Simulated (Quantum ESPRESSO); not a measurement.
Entries from a set of simulations; values are calculated unless marked as measured.

```json
{"subject": "Al L₃ ELNES/XANES of AlCl3 (C2/m) from DFT", "lattice_ang": [[2.957, -5.117, 0.0], [2.957, 5.117, 0.0], [-1.9253, 0.0, 5.8388]], "atoms": [["Cl", 0.7853, 0.7853, 0.7737], ["Cl", 0.2147, 0.2147, 0.2263], ["Cl", 0.4269, 0.0695, 0.7752], ["Cl", 0.9305, 0.5731, 0.2248], ["Cl", 0.5731, 0.9305, 0.2248], ["Cl", 0.0695, 0.4269, 0.7752], ["Al", 0.1662, 0.8338, 0.0], ["Al", 0.8338, 0.1662, 0.0]], "method": "X-ray absorption near-edge structure, plane-wave PAW LDA, one-electron final states by a Lanczos continued fraction (and 2 further levels or steps)", "program": "Quantum ESPRESSO 7.5", "settings_of_one_run": "absorber element Al, edge L3, core hole FCH, operator dipole, 5×5×4 k-mesh, broadening Lorentzian half width 0.4 eV, core width tabulated 0.004 eV, cutoff 46 Ry, hole distance 5.91 Å", "notes": "Only the L₃ part is meant: spin–orbit coupling of the core level isn’t computed and the L₂ copy isn’t added. The holes are only 5.9 Å apart, so the shape is probably not converged with cell size; no larger cell was run here. The structure is a published determination, not relaxed.", "results": {"absorber_and_edge": "Al L₃, atom 7 of the ground-state input (counted from 1)", "surroundings": "6 Cl at 2.31 Å (octahedral, site symmetry 2)", "highest_intensity_below_16_ev": "3.2 eV above the zero, height 1.90", "photon_energy_of_the_zero_with_the_added_terms": "75.4 eV (raw 76.3 eV; uncertain by a few eV)"}}
```

Measured cost of this study's runs, whether or not they are used above (LDA, AlCl3, 8 atoms), on shared hosts:

| program | run | k-mesh | cutoff | core hole | hardware | wall time |
| --- | --- | --- | --- | --- | --- | --- |
| Quantum ESPRESSO's pw.x | SCF | 6×6×5 | 46 Ry | – | 4 MPI ranks of Intel Xeon Platinum 8375C at 2.90GHz (Ice Lake) | 49 s |
| Quantum ESPRESSO's xspectra.x | absorption spectrum | 5×5×4 | 46 Ry | – | 4 MPI ranks of Intel Xeon Platinum 8375C at 2.90GHz (Ice Lake) | 8.9 min |
| Quantum ESPRESSO's xspectra.x | a stored spectrum broadened anew | 5×5×4 | 46 Ry | – | 1 thread of Intel Xeon Platinum 8375C at 2.90GHz (Ice Lake) | 14 s |
| Quantum ESPRESSO's pw.x | SCF | 4×4×3 | 46 Ry | – | 4 MPI ranks of Intel Xeon Platinum 8375C at 2.90GHz (Ice Lake) | 18 s |
| Quantum ESPRESSO's ld1.x | pseudopotential | – | – | FCH | 1 thread of Intel Xeon Platinum 8375C at 2.90GHz (Ice Lake) | 0.8 s |
| Quantum ESPRESSO's pw.x | SCF | 4×4×3 | 46 Ry | FCH | 4 MPI ranks of Intel Xeon Platinum 8375C at 2.90GHz (Ice Lake) | 22 s |
| Quantum ESPRESSO's xspectra.x | absorption spectrum | 5×5×4 | 46 Ry | FCH | 4 MPI ranks of Intel Xeon Platinum 8375C at 2.90GHz (Ice Lake) | 8.9 min |
| Quantum ESPRESSO's xspectra.x | a stored spectrum broadened anew | 5×5×4 | 46 Ry | FCH | 1 thread of Intel Xeon Platinum 8375C at 2.90GHz (Ice Lake) | 16 s |
| Quantum ESPRESSO's ld1.x | pseudopotential | – | – | HCH | 1 thread of Intel Xeon Platinum 8375C at 2.90GHz (Ice Lake) | 0.83 s |
| Quantum ESPRESSO's pw.x | SCF | 4×4×3 | 46 Ry | HCH | 4 MPI ranks of Intel Xeon Platinum 8375C at 2.90GHz (Ice Lake) | 26 s |
| Quantum ESPRESSO's xspectra.x | absorption spectrum | 5×5×4 | 46 Ry | HCH | 4 MPI ranks of Intel Xeon Platinum 8375C at 2.90GHz (Ice Lake) | 9 min |

Each time is that of one step. Some steps read the files of earlier runs, which need not all be listed here.

[Logs are printed without paths, hosts, clocks, repeated set-up lines and the standing remarks that a program may print on its own settings, such as how far it seeks lower states.]

[Hosts, paths, dates, database ids (printed as entryN), source tags and the programs' standing remarks are cut or masked in the printed files.]

[Lists of maxima count a maximum above −3 eV only where it reaches 4 % of the highest in the window and stands out from its surroundings by 2 % of it (1.5 % where it reaches 55 %); shoulders and weaker maxima are passed over, and of the rest the first, up to two pre-edge ones and the few strongest are named.]
